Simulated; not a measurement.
# What other settings do to the phonons of CdS (Fm-3m), part 2 of 2

Which inputs matter for the phonons of CdS (Fm-3m), and which break the run?

DFT LDA, scalar-relativistic, plane waves, PAW; PAW set soft_1.

So far, highest frequency on the path or at a solved wavevector (cm⁻¹): step 3 (phonons on a q mesh) 286.

## Step 4: Test: fixed occupations

The change under test: fixed occupations. Fixed occupations suit insulators. Against the base run the input also has a 2×2×2 q mesh and a cap on SCF iterations.

The input, input.yaml:

```yaml
crystal:
  lattice:
    - [0.0, 2.6698506594, 2.6698506594]
    - [2.6698506594, 0.0, 2.6698506594]
    - [2.6698506594, 2.6698506594, 0.0]
  atoms:
    - { symbol: Cd, position: [0.0, 0.0, 0.0] }
    - { symbol: S, position: [0.5, 0.5, 0.5] }
kpoints:
  mp_grid: { grid: [16, 16, 16] }
hamiltonian:
  xc: lda
  pseudopotentials: { kind: paw, paw: { folder: soft_1 }, xc_functional: pbe }
scf:
  occupations: { method: fixed }
  max_iter: 70
output:
  eigenvalues: true
phonons:
  method: dfpt
  qmesh: [2, 2, 2]
  temperatures: { t_max: 1000, t_step: 50 }
  qpath:
    path:
      - [[0.0, 0.0, 0.0], [0.5, 0.0, 0.5], [0.625, 0.25, 0.625]]
      - [[0.375, 0.375, 0.75], [0.0, 0.0, 0.0], [0.5, 0.5, 0.5], [0.5, 0.25, 0.75], [0.5, 0.0, 0.5]]
    npoints: 10
```

Command:

```console
$ dft run input.yaml --threads 4 --pin off --max-ram 10240MiB --backend cpu --events-out ev --progress --plain --runs-dir out
```

Numbers of over 12 decimals in the logs are rounded to 6 here.

The log of the run:

```text
Engine: dft, aarch64-unknown-linux-gnu
Pseudopotentials: kind: paw
Pseudopotential: Cd, paw, valence charge 20, recommended cutoff 420 eV (normal), soft_1/Cd.paw
Pseudopotential: S, paw, valence charge 6, recommended cutoff 420 eV (normal), soft_1/S.paw
Functional definition: SPW92
  exchange = slater_x
  correlation = pw_c
Crystal: 2 atoms, lattice volume = 38.062 Å³
Basis set: ecut = 420 eV, 725 PW (Γ), exchange–correlation on 54×54×54 points (8 copies of the dense FFT grid, shifted against one another)
Bands: 17, of which v1, the nominal top of the filled ones, is band 13 counted from 1 (12 counted from 0)
Symmetry: 48 space group operations
k-points: 145 of 4096
Non-local potential: Cd, projectors of the file, l = 0: 3, l = 1: 2, l = 2: 2, l = 3: 1
Non-local potential: S, projectors of the file, l = 0: 2, l = 1: 2, l = 2: 1
PAW form: soft (Blöchl's): semilocal exchange-correlation on the pseudo side does not see the compensation charge
PAW frozen core: Cd, regenerated for the run's functional, and the local potential with it (the file was generated under x = pbe(κ = 0.804, μ = 0.219515), c = pbe(β = 0.066725))
PAW frozen core: S, regenerated for the run's functional, and the local potential with it (the file was generated under x = pbe(κ = 0.804, μ = 0.219515), c = pbe(β = 0.066725))
PAW one-centre angular grid: Cd, 590 points (default); XC on 64 Gauss nodes
PAW one-centre angular grid: S, 110 points (default); XC on 64 Gauss nodes
Initial density: superposition of atomic densities (chi_scale 0.1, normalization cell, long waves kept (reshape's long-wave potential 0.00 eV rms))
Initial wavefunctions: pseudopotential atomic-orbital guess
Functional: x = slater, c = lda
SCF iter   1: F=—  HF=-8988.608518 eV  |F-HF|=—  |Δ(HF+E_count)|=         —  Δρ=2.45e-2  dr2=1.71e-1  ethr=3.10e-3  ⟨swp⟩=4.5  Hψ=10560  notcnv=0  defer=274
preconditioner: auto → none  [insulator: Δε(μ)=0.223 eV  Ē_g=12.802 eV  n_scr=14 (ndim 8)  ℏωp=25.5 eV  f_vac=0.000  ε∞_Penn≈5.0]
SCF iter   2: F=—  HF=-8988.559124 eV  |F-HF|=—  |Δ(HF+E_count)|=   4.94e-2  Δρ=9.69e-3  dr2=1.55e-2  ethr=6.57e-4  ⟨swp⟩=3.1  Hψ=5211  notcnv=0  defer=284
SCF iter   3: F=—  HF=-8988.558043 eV  |F-HF|=—  |Δ(HF+E_count)|=   1.08e-3  Δρ=3.83e-3  dr2=2.40e-3  ethr=5.95e-5  ⟨swp⟩=2.0  Hψ=2765  notcnv=0  defer=284
SCF iter   4: F=—  HF=-8988.557965 eV  |F-HF|=—  |Δ(HF+E_count)|=   7.79e-5  Δρ=1.67e-4  dr2=5.68e-6  ethr=9.23e-6  ⟨swp⟩=2.1  Hψ=2991  notcnv=0  defer=284
SCF iter   5: F=—  HF=-8988.557950 eV  |F-HF|=—  |Δ(HF+E_count)|=   1.54e-5  Δρ=1.14e-4  dr2=4.89e-6  ethr=2.19e-8  ⟨swp⟩=3.0  Hψ=4890  notcnv=0  defer=6
SCF iter   6: F=—  HF=-8988.557949 eV  |F-HF|=—  |Δ(HF+E_count)|=   1.08e-6  Δρ=8.64e-6  dr2=9.26e-9  ethr=1.88e-8  ⟨swp⟩=2.0  Hψ=3624  notcnv=0
[...]
── the response to a field inside a basis, on 16×16×16 k-points: an SCF that follows is theirs, and a resumed run solves both again ──
Bands: 14, of which v1, the nominal top of the filled ones, is band 13 counted from 1 (12 counted from 0)
k-points: 408 of 4096 (irreducible under 12 space group operations)
[...]
Eigensolver: Dense (408 Hₖ)
[...]
SCF 1 converged in 4 iterations: F = -8988.555180 eV  dr2 = 2.44e-9
[...]
DFPT response loops at Γ: mixed as the last ones told, above
response: filled and empty bands overlap between k-points by at least 0.042648 eV. The response is that of the bands as a fill by count takes them. With its lowest levels filled, this crystal is a metal, whose carriers screen fields and displacements
NSCF: frozen V_eff on 145 k-points
NSCF: frozen V_eff on 349 k-points
DFPT response loops at q = (0, 0, 0) (fractional): mixed as the last ones told, above
NSCF: frozen V_eff on 2196 k-points
Formed ahead of the stop:
  ε∞ (high-frequency dielectric tensor):
        9.641545     0.000000    -0.000000
        0.000000     9.641545    -0.000000
       -0.000000    -0.000000     9.641545
  Born effective charges Z* (e; rows j = field, columns β = displacement):
    site 0:
         2.92472   -0.00000    0.00000
         0.00000    2.92472   -0.00000
         0.00000    0.00000    2.92472
    site 1:
        -2.92472    0.00000   -0.00000
        -0.00000   -2.92472    0.00000
        -0.00000   -0.00000   -2.92472
Step failed. What follows is not a result of the run: it is the report of the last solve that finished, which converged after 8 SCF iterations.
Free energy (F): -8988.557952 eV
Harris-Foulkes:  -8988.557952 eV  (|F-HF|=0.00e0)
Internal energy: -8988.557952 eV  (E = F + TS)
E sigma→0 (E₀):  -8988.557952 eV
Fermi energy:    10.707622 eV
--- Per-component energies (eV) ---
  E_band       = -418.464790
  E_kinetic    = 548.133162
  E_local      = -3455.563350  (includes V_loc(G=0)·N_el)
  E_nonlocal   = 163.742790
  E_hartree    = 1587.285722
  E_xc         = -244.541015
  E_vxc        = -279.931574  (∫ρ·V_xc dr)
  E_paw        = -4540.526475  (= ΣΔE_a)
  E_vpaw       = -569.417475  (= ΣTr[D̂ρ^β])
  E_aug_tail   = 0.000274  (compensation charges beyond the density's cutoff)
  E_ewald      = -3048.008825
  E_core_change = 0.919767  (= ΣΔE_core)
  E_smearing   = -0.000000  (= −TS)
  E_closure    = 0.000000  (closes the sum)
  Σ components = -8988.557952   (vs F -8988.557952, Δ=0.00e0)
--- Band table (eV; the first three rows and the last of 145) ---
  k-point 0: bands = [... 9 lower, 2.8660, 9.7520, 9.7520, 9.7520, 11.7003, 19.8100, 19.8100, 19.8100]
  k-point 1: bands = [... 9 lower, 2.8751, 9.3415, 9.7843, 9.7843, 12.1069, 19.3280, 19.7812, 19.7812]
  k-point 2: bands = [... 9 lower, 2.9025, 8.5567, 9.8772, 9.8772, 12.8659, 18.5329, 19.4984, 19.4984]
  k-point 144: bands = [... 9 lower, 3.8293, 7.0443, 7.0443, 7.4392, 14.1884, 17.3349, 18.2432, 18.2432]
End of that report.
Error: the response at this wavevector couples the highest filled band at k = (0, -0.5, 0) (solve channel 0), 10.707622 eV, to an empty band under it a wavevector away, 10.664974 eV, and its solver takes only pairs whose filled levels lie under their empty ones. Fill the bands by a smearing (scf.occupations.method), at a wavevector that carries the k mesh onto itself
```

Elapsed: 56 s, on 4 threads of Arm Neoverse V2, shared host; peak memory 1.5 GiB.

The run ended with an error after its SCF cycle had converged; no result of it is taken.

The fault put into the input: fixed occupations on a metal.

## Step 5: Test: Fermi-Dirac smearing 0.025 eV

The change under test: Fermi-Dirac smearing 0.025 eV. Smearing changes how the states near the Fermi level or the gap screen a displacement. Against the base run the input also has a 2×2×2 q mesh.

input.yaml, as its differences from that of step 4:

```diff
@@ -14,4 +14,3 @@
 scf:
-  occupations: { method: fixed }
-  max_iter: 70
+  occupations: { method: fermi_dirac, width: 0.025 }
 output:
```

The log of the run:

```text
[...]
Crystal: 2 atoms, lattice volume = 38.062 Å³
Basis set: ecut = 420 eV, 725 PW (Γ), exchange–correlation on 54×54×54 points (8 copies of the dense FFT grid, shifted against one another)
Bands: 17, of which v1, the nominal top of the filled ones, is band 13 counted from 1 (12 counted from 0)
Symmetry: 48 space group operations
k-points: 145 of 4096
[...]
SCF iter   1: F=—  HF=-8988.608521 eV  |F-HF|=—  |Δ(HF+E_count)|=         —  Δρ=2.45e-2  dr2=1.71e-1  ethr=3.10e-3  ⟨swp⟩=5.3  Hψ=13197  notcnv=0
[...]
SCF iter   9: F=-8988.558165 eV  HF=-8988.558165 eV  |F-HF|=5.46e-12  |Δ(HF+E_count)|=  1.62e-10  Δρ=1.11e-7  dr2=3.86e-12  ethr=1.00e-12  ⟨swp⟩=5.2  Hψ=13125  notcnv=0
SCF 1 converged in 9 iterations: F = -8988.558165 eV  dr2 = 3.86e-12
[...]
SCF iter   4: F=-8988.558165 eV  HF=-8988.558165 eV  |F-HF|=7.28e-12  |Δ(HF+E_count)|=  7.28e-12  Δρ=1.33e-7  dr2=5.50e-12  ethr=1.00e-12  ⟨swp⟩=1.5  Hψ=5668  notcnv=0
SCF 2 converged in 4 iterations: F = -8988.558165 eV  dr2 = 5.50e-12
[...]
SCF converged after 9 iterations
Free energy (F): -8988.558165 eV
[...]
Internal energy: -8988.557962 eV  (E = F + TS)
E sigma→0 (E₀):  -8988.558063 eV
Entropy (-TS):   -0.000203 eV (-0.102 meV/atom)
Fermi energy:    10.780949 eV
[...]
--- Band table (eV; the first three rows and the last of 145) ---
  k-point 0: bands = [... 9 lower, 2.8670, 9.7507, 9.7507, 9.7507, 11.6999, 19.8097, 19.8097, 19.8097]
  k-point 1: bands = [... 9 lower, 2.8760, 9.3403, 9.7829, 9.7829, 12.1064, 19.3278, 19.7809, 19.7809]
  k-point 2: bands = [... 9 lower, 2.9034, 8.5557, 9.8759, 9.8759, 12.8653, 18.5327, 19.4982, 19.4982]
  k-point 144: bands = [... 9 lower, 3.8298, 7.0436, 7.0436, 7.4389, 14.1878, 17.3349, 18.2427, 18.2427]
[...]
ASR residual: 1.146e-4 → 0.000e0 eV/Å²; symmetrization residual: 9.564e-7 eV/Å²
  ASR residual per site (eV/Å²): 3.66e-5 1.15e-4
  Γ frequencies (cm⁻¹): 0.00 0.00 0.00 151.53 151.53 151.53
--- Phonons (arbitrary-q DFPT): 3 irreducible q on the 2×2×2 mesh ---
[...]
interpolated dispersion: 62 rows × 6 modes
[...]
```

Wall time 64 s (4 threads); peak memory 1.7 GiB; 4.2 min of CPU time.

This step gave:

- sum-rule residual before enforcement: 1.15e-4 eV/Å²
- lowest frequency on the path: -71.81 cm⁻¹
- highest frequency on the path or at a solved wavevector: 277.8 cm⁻¹
- highest optical mode at the zone centre (no LO-TO term): 151.5 cm⁻¹
- lowest optical zone-centre mode: 151.5 cm⁻¹
- lowest mode on the q mesh (acoustic modes at Γ apart): -71.81 cm⁻¹

Frequencies (cm⁻¹) solved at each irreducible wavevector; negative means imaginary. Frequencies by wavevector, by row:

| q in reciprocal lattice units | star | mode 1 | mode 2 | mode 3 | mode 4 | mode 5 | mode 6 |
| --- | --- | --- | --- | --- | --- | --- | --- |
| 0 0 0 | 1 | 0 | 0 | 0 | 151.5 | 151.5 | 151.5 |
| 0 0 -0.5 | 4 | -71.8 | -71.8 | 94.2 | 94.2 | 157.6 | 277.8 |
| 0 -0.5 -0.5 | 3 | 56.1 | 56.1 | 85.8 | 208.5 | 208.5 | 263.3 |

Patterns of degenerate modes are one choice out of their space. The modes at Γ (shares of kinetic energy by element, %):

| mode | frequency (cm⁻¹) | symmetry | Cd % | S % |
| --- | --- | --- | --- | --- |
| 1 | 0.0 | acoustic | 78 | 22 |
| 2 | 0.0 | acoustic | 78 | 22 |
| 3 | 0.0 | acoustic | 78 | 22 |
| 4 | 151.5 | T1u | 22 | 78 |
| 5 | 151.5 | T1u | 22 | 78 |
| 6 | 151.5 | T1u | 22 | 78 |

With Fermi-Dirac smearing 0.025 eV the modes at Γ move by up to 0.3 cm⁻¹.

## Step 6: Test: listed wavevectors

The change under test: listed wavevectors. Wavevectors can be solved one by one, with no interpolation.

input.yaml, the sections that differ from step 5:

```yaml
scf:
  occupations: { method: methfessel_paxton, width: 0.2 }
phonons:
  method: dfpt
  qpoints: [[0.5, 0, 0], [0.5, 0.5, 0], [0.25, 0, 0]]
# crystal, kpoints, hamiltonian, output: as in step 5
```

The log of the run:

```text
[...]
Crystal: 2 atoms, lattice volume = 38.062 Å³
Basis set: ecut = 420 eV, 725 PW (Γ), exchange–correlation on 54×54×54 points (8 copies of the dense FFT grid, shifted against one another)
Bands: 17, of which v1, the nominal top of the filled ones, is band 13 counted from 1 (12 counted from 0)
Symmetry: 48 space group operations
k-points: 145 of 4096
[...]
SCF iter   1: F=—  HF=-8988.607499 eV  |F-HF|=—  |Δ(HF+E_count)|=         —  Δρ=2.45e-2  dr2=1.71e-1  ethr=3.10e-3  ⟨swp⟩=6.3  Hψ=12601  notcnv=0
[...]
SCF iter   9: F=-8988.557133 eV  HF=-8988.557133 eV  |F-HF|=3.64e-12  |Δ(HF+E_count)|=  1.47e-10  S|Δr|=    0.00e0  Δρ=9.89e-8  dr2=2.85e-12  ethr=1.00e-12  ⟨swp⟩=5.1  Hψ=13052  notcnv=0
SCF 1 converged in 9 iterations: F = -8988.557133 eV  dr2 = 2.85e-12
[...]
SCF converged after 9 iterations
[...]
Free energy (F): -8988.557133 eV
[...]
Internal energy: -8988.559394 eV  (E = F + TS)
E sigma→0 (E₀):  -8988.557698 eV
Entropy (-TS):   0.002261 eV (1.131 meV/atom)
Fermi energy:    10.783940 eV
[...]
--- Band table (eV; the first three rows and the last of 145) ---
  k-point 0: bands = [... 9 lower, 2.8670, 9.7502, 9.7502, 9.7502, 11.6997, 19.8095, 19.8095, 19.8095]
  k-point 1: bands = [... 9 lower, 2.8761, 9.3399, 9.7825, 9.7825, 12.1061, 19.3277, 19.7807, 19.7807]
  k-point 2: bands = [... 9 lower, 2.9034, 8.5554, 9.8754, 9.8754, 12.8650, 18.5326, 19.4980, 19.4980]
  k-point 144: bands = [... 9 lower, 3.8298, 7.0433, 7.0433, 7.4388, 14.1876, 17.3348, 18.2425, 18.2425]
[...]
ASR residual: 1.005e-4 → 0.000e0 eV/Å²; symmetrization residual: 6.873e-7 eV/Å²
  ASR residual per site (eV/Å²): 3.26e-5 1.01e-4
  Γ frequencies (cm⁻¹): 0.00 0.00 0.00 151.82 151.82 151.82
[...]
--- Phonons (arbitrary-q DFPT): 3 explicit q-points ---
  q = [0.5, 0, 0] (2 solved perturbations on 1098 of 4096 k-point pairs; hermiticity 3.67e-13, symmetrization 6.89e-13): -71.71 -71.71 94.33 94.33 157.75 277.80
  q = [0.5, 0.5, 0] (4 solved perturbations in 1940 linear systems a pass and spin channel, the states on 621 of 4096 k-point pairs; hermiticity 1.71e-6, symmetrization 6.22e-13): 56.15 56.15 85.92 208.48 208.48 263.32
[...]
```

Elapsed: 2 min, on 4 threads; peak memory 3 GiB.

Numbers from this step:

| Property | Result |
| --- | --- |
| sum-rule residual before enforcement | 1.01e-4 eV/Å² |
| highest optical mode at the zone centre (no LO-TO term) | 151.8 cm⁻¹ |
| lowest optical zone-centre mode | 151.8 cm⁻¹ |

Frequencies (cm⁻¹) solved at each listed wavevector; negative means imaginary. Points related by symmetry give equal rows. Frequencies by wavevector, by row:

| q in reciprocal lattice units | mode 1 | mode 2 | mode 3 | mode 4 | mode 5 | mode 6 |
| --- | --- | --- | --- | --- | --- | --- |
| 0.5 0 0 | -71.7 | -71.7 | 94.3 | 94.3 | 157.8 | 277.8 |
| 0.5 0.5 0 | 56.1 | 56.1 | 85.9 | 208.5 | 208.5 | 263.3 |
| 0.25 0 0 | 62.2 | 62.2 | 113.4 | 132.5 | 132.5 | 272.4 |

Patterns of degenerate modes are one choice out of their space. Modes at Γ, with each element's share of the kinetic energy:

| mode | frequency (cm⁻¹) | symmetry | Cd % | S % |
| --- | --- | --- | --- | --- |
| 1 | 0.0 | acoustic | 78 | 22 |
| 2 | 0.0 | acoustic | 78 | 22 |
| 3 | 0.0 | acoustic | 78 | 22 |
| 4 | 151.8 | T1u | 22 | 78 |
| 5 | 151.8 | T1u | 22 | 78 |
| 6 | 151.8 | T1u | 22 | 78 |

Solved one by one, the lowest modes are -71.7 cm⁻¹ at q = (0.5, 0, 0), 56.1 cm⁻¹ at q = (0.5, 0.5, 0) and 62.2 cm⁻¹ at q = (0.25, 0, 0).

## Step 7: Test: shifted k mesh

The change under test: shifted k mesh. A shifted mesh samples other points and can lower the symmetry. Against the base run the input also has a 2×2×2 q mesh.

input.yaml, the sections that differ from step 6:

```yaml
kpoints:
  mp_grid: { grid: [16, 16, 16], shift: [0.5, 0.5, 0.5] }
phonons:
  method: dfpt
  qmesh: [2, 2, 2]
  temperatures: { t_max: 1000, t_step: 50 }
  qpath:
    path:
      - [[0.0, 0.0, 0.0], [0.5, 0.0, 0.5], [0.625, 0.25, 0.625]]
      - [[0.375, 0.375, 0.75], [0.0, 0.0, 0.0], [0.5, 0.5, 0.5], [0.5, 0.25, 0.75], [0.5, 0.0, 0.5]]
    npoints: 10
# crystal, hamiltonian, scf, output: as in step 6
```

The log of the run:

```text
Warning: crystal.symmetry: narrowed to the stabiliser of the k-point mesh — unitary ops 48 → 12; excluded 36 operations that carry a point of the 16×16×16 mesh (shift [0.5, 0.5, 0.5]) off the mesh (the run samples exactly the mesh kpoints.mp_grid names, as under crystal.symmetry.detect: false, and its converged state has the mesh's symmetry, not the crystal's; ε∞, the Born charges and the force constants of a linear  [...]
[...]
Crystal: 2 atoms, lattice volume = 38.062 Å³
Basis set: ecut = 420 eV, 725 PW (Γ), exchange–correlation on 54×54×54 points (8 copies of the dense FFT grid, shifted against one another)
Bands: 17, of which v1, the nominal top of the filled ones, is band 13 counted from 1 (12 counted from 0)
Symmetry: 12 space group operations
k-points: 408 of 4096
[...]
SCF iter   1: F=—  HF=-8988.607371 eV  |F-HF|=—  |Δ(HF+E_count)|=         —  Δρ=2.45e-2  dr2=1.71e-1  ethr=3.10e-3  ⟨swp⟩=6.4  Hψ=35587  notcnv=0
[...]
SCF iter   9: F=-8988.556944 eV  HF=-8988.556944 eV  |F-HF|=0.00e0  |Δ(HF+E_count)|=  1.20e-10  S|Δr|=    0.00e0  Δρ=9.27e-8  dr2=2.37e-12  ethr=1.00e-12  ⟨swp⟩=5.1  Hψ=36585  notcnv=0
SCF 1 converged in 9 iterations: F = -8988.556944 eV  dr2 = 2.37e-12
[...]
Symmetry: 48 space group operations
k-points: 145 of 4096
[...]
SCF iter   5: F=-8988.557133 eV  HF=-8988.557133 eV  |F-HF|=3.64e-12  |Δ(HF+E_count)|=  2.36e-11  S|Δr|=    0.00e0  Δρ=1.15e-7  dr2=2.95e-12  ethr=1.00e-12  ⟨swp⟩=2.0  Hψ=6996  notcnv=0
SCF 2 converged in 5 iterations: F = -8988.557133 eV  dr2 = 2.95e-12
[...]
SCF converged after 9 iterations
[...]
Free energy (F): -8988.556944 eV
[...]
Internal energy: -8988.559076 eV  (E = F + TS)
E sigma→0 (E₀):  -8988.557477 eV
Entropy (-TS):   0.002132 eV (1.066 meV/atom)
Fermi energy:    10.773114 eV
Step filling:    the computed levels leave a gap of 0.0360 eV = 0.2 smearing widths at the electron count; against every level under it full and every level over it empty, smearing changes F+E_penalty+E_count by +1.012 meV and its σ→0 estimate by +0.479 meV
[...]
--- Band table (eV; the first three rows and the last of 408) ---
  k-point 0: bands = [... 9 lower, 2.8692, 9.6324, 9.7580, 9.7580, 11.8169, 19.6636, 19.8051, 19.8051]
  k-point 1: bands = [... 9 lower, 2.8858, 9.1830, 9.7177, 9.8451, 12.2983, 19.1638, 19.6276, 19.8363]
  k-point 2: bands = [... 9 lower, 2.9192, 8.4067, 9.7699, 9.9847, 13.0514, 18.3976, 19.2527, 19.4392]
  k-point 407: bands = [... 9 lower, 3.1306, 5.4325, 10.3854, 10.6335, 14.1736, 15.9499, 16.4488, 18.2876]
[...]
ASR residual: 8.730e-5 → 0.000e0 eV/Å²; symmetrization residual: 2.025e-6 eV/Å²
  The mean over the crystal's operations that its state keeps, some of which do not keep the k mesh, moved the zone centre's force constants by up to 1.494e-3 eV/Å²
  ASR residual per site (eV/Å²): 3.45e-5 8.73e-5
  Γ frequencies (cm⁻¹): 0.00 0.00 0.00 151.84 151.84 151.84
--- Phonons (arbitrary-q DFPT): 4 irreducible q on the 2×2×2 mesh ---
[...]
interpolated dispersion: 62 rows × 6 modes
[...]
```

It took 3.6 min on 4 threads; peak memory 2.9 GiB.

This step gave:

```
sum-rule residual before enforcement                  : 8.73e-5 eV/Å²
lowest frequency on the path                          : -72.61 cm⁻¹
lowest mode on the q mesh (acoustic modes at Γ apart) : -72.61 cm⁻¹
```

Frequencies (cm⁻¹) solved at each irreducible wavevector; negative means imaginary. Frequencies by wavevector, by row:

| q in reciprocal lattice units | star | mode 1 | mode 2 | mode 3 | mode 4 | mode 5 | mode 6 |
| --- | --- | --- | --- | --- | --- | --- | --- |
| 0 0 0 | 1 | 0 | 0 | 0 | 151.8 | 151.8 | 151.8 |
| 0 0 -0.5 | 3 | -72.6 | -72.6 | 94.3 | 94.3 | 157.7 | 277.8 |
| 0 -0.5 -0.5 | 3 | 56.1 | 56.1 | 85.8 | 208.5 | 208.5 | 263.3 |
| -0.5 -0.5 -0.5 | 1 | -72.6 | -72.6 | 94.3 | 94.3 | 157.7 | 277.8 |

Patterns of degenerate modes are one choice out of their space. Modes at Γ, with each element's share of the kinetic energy:

| mode | frequency (cm⁻¹) | symmetry | Cd % | S % |
| --- | --- | --- | --- | --- |
| 1 | 0.0 | acoustic | 78 | 22 |
| 2 | 0.0 | acoustic | 78 | 22 |
| 3 | 0.0 | acoustic | 78 | 22 |
| 4 | 151.8 | T1u | 22 | 78 |
| 5 | 151.8 | T1u | 22 | 78 |
| 6 | 151.8 | T1u | 22 | 78 |

With shifted k mesh the modes at Γ move by less than 0.1 cm⁻¹.

## Step 8: Outcome

- highest optical mode at the zone centre (no LO-TO term), base: 152 cm⁻¹
- lowest optical zone-centre mode, base: 152 cm⁻¹
- highest optical mode at the zone centre (no LO-TO term), Fermi-Dirac smearing 0.025 eV: 152 cm⁻¹
- lowest optical zone-centre mode, Fermi-Dirac smearing 0.025 eV: 152 cm⁻¹
- highest optical mode at the zone centre (no LO-TO term), listed wavevectors: 152 cm⁻¹
- lowest optical zone-centre mode, listed wavevectors: 152 cm⁻¹
- highest optical mode at the zone centre (no LO-TO term), shifted k mesh: 152 cm⁻¹
- lowest optical zone-centre mode, shifted k mesh: 152 cm⁻¹

**Reading.** With fixed occupations the run ended with an error: fixed occupations on a metal. With Fermi-Dirac smearing 0.025 eV the modes at Γ move by up to 0.3 cm⁻¹. Solved one by one, the lowest modes are -71.7 cm⁻¹ at q = (0.5, 0, 0), 56.1 cm⁻¹ at q = (0.5, 0.5, 0) and 62.2 cm⁻¹ at q = (0.25, 0, 0). With shifted k mesh the modes at Γ move by less than 0.1 cm⁻¹. The base run itself has imaginary modes: it ran to its end, but the structure is not a minimum. With no gap, or one that is small against the smearing, the frequencies hang on the k mesh and the smearing, most of all near Kohn anomalies. A semilocal functional can close a gap that the real compound would have, so the metallic treatment may be an artefact of the level. The PAW files were made for PBE and serve the other functionals too. These are harmonic frequencies at zero temperature: anharmonic shifts, linewidths and thermal expansion are left out.

[Logs are printed without paths, hosts, clocks, repeated set-up lines and the standing remarks that a program may print on its own settings, such as how far it seeks lower states.]

[Hosts, paths, dates, database ids (printed as entryN), source tags and the programs' standing remarks are cut or masked in the printed files.]
